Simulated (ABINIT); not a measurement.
Planning a run of ABINIT 10.8.3 on BiTeI (P3m1). The input:

```
acell 3*1.0 Angstrom
rprim 
  4.339100098403 -0.000000022834 0.000000000000
  -2.169550029426 3.757770926198 0.000000000000
  0.000000000000 0.000000000000 6.854000000000
ntypat 3
znucl 83 52 53
natom 3
typat 1 2 3
xred 
  0.000000000000 0.000000000000 0.921178872250
  0.666666666667 0.333333333333 0.675015083575
  0.333333333333 0.666666666667 0.223106034174
pp_dirpath "pseudos"
pseudos "Bi.upf, Te.upf, I.upf"
ecut 39
ngkpt 3 3 2
nshiftk 1
shiftk 0 0 0
kptopt 1
chksymbreak 0
istwfk *1
occopt 1
irdwfk 1
optdriver 3
nband 101
ecuteps 4
inclvkb 2
awtr 1
symchi 1
indata_prefix "in"
outdata_prefix "out"
tmpdata_prefix "tmp"
```

```sh
OMP_NUM_THREADS=1 mpirun -n 4 abinit run.abi > log
```

**Question.** Estimate wall time and host memory on 4 MPI ranks of Arm Neoverse V1, shared host.

It took 43 s; on shared hardware allow 22 s to 86 s. Peak host memory was 1.2 GiB.

[Paths, hosts, dates, memory and timing lines, banners, echoed tables and standing remarks are left out of the program output.]

[Logs are printed without paths, hosts, clocks, repeated set-up lines and the standing remarks that a program may print on its own settings, such as how far it seeks lower states.]

[Runs of the session that timed out or met a known fault of the program may be left out.]

[Hosts, paths, dates, database ids (printed as entryN), source tags and the programs' standing remarks are cut or masked in the printed files.]

[G0W0 gaps are taken among the corrected bands and points alone; a level outside them can change the order at an edge.]

[Where the unnamed code stands beside ABINIT at settings called matched, ABINIT's density can come from a denser mesh and the files from another edition; pairs whose starting gaps differed by over 0.03 eV were left out, so agreement reads better than it is.]
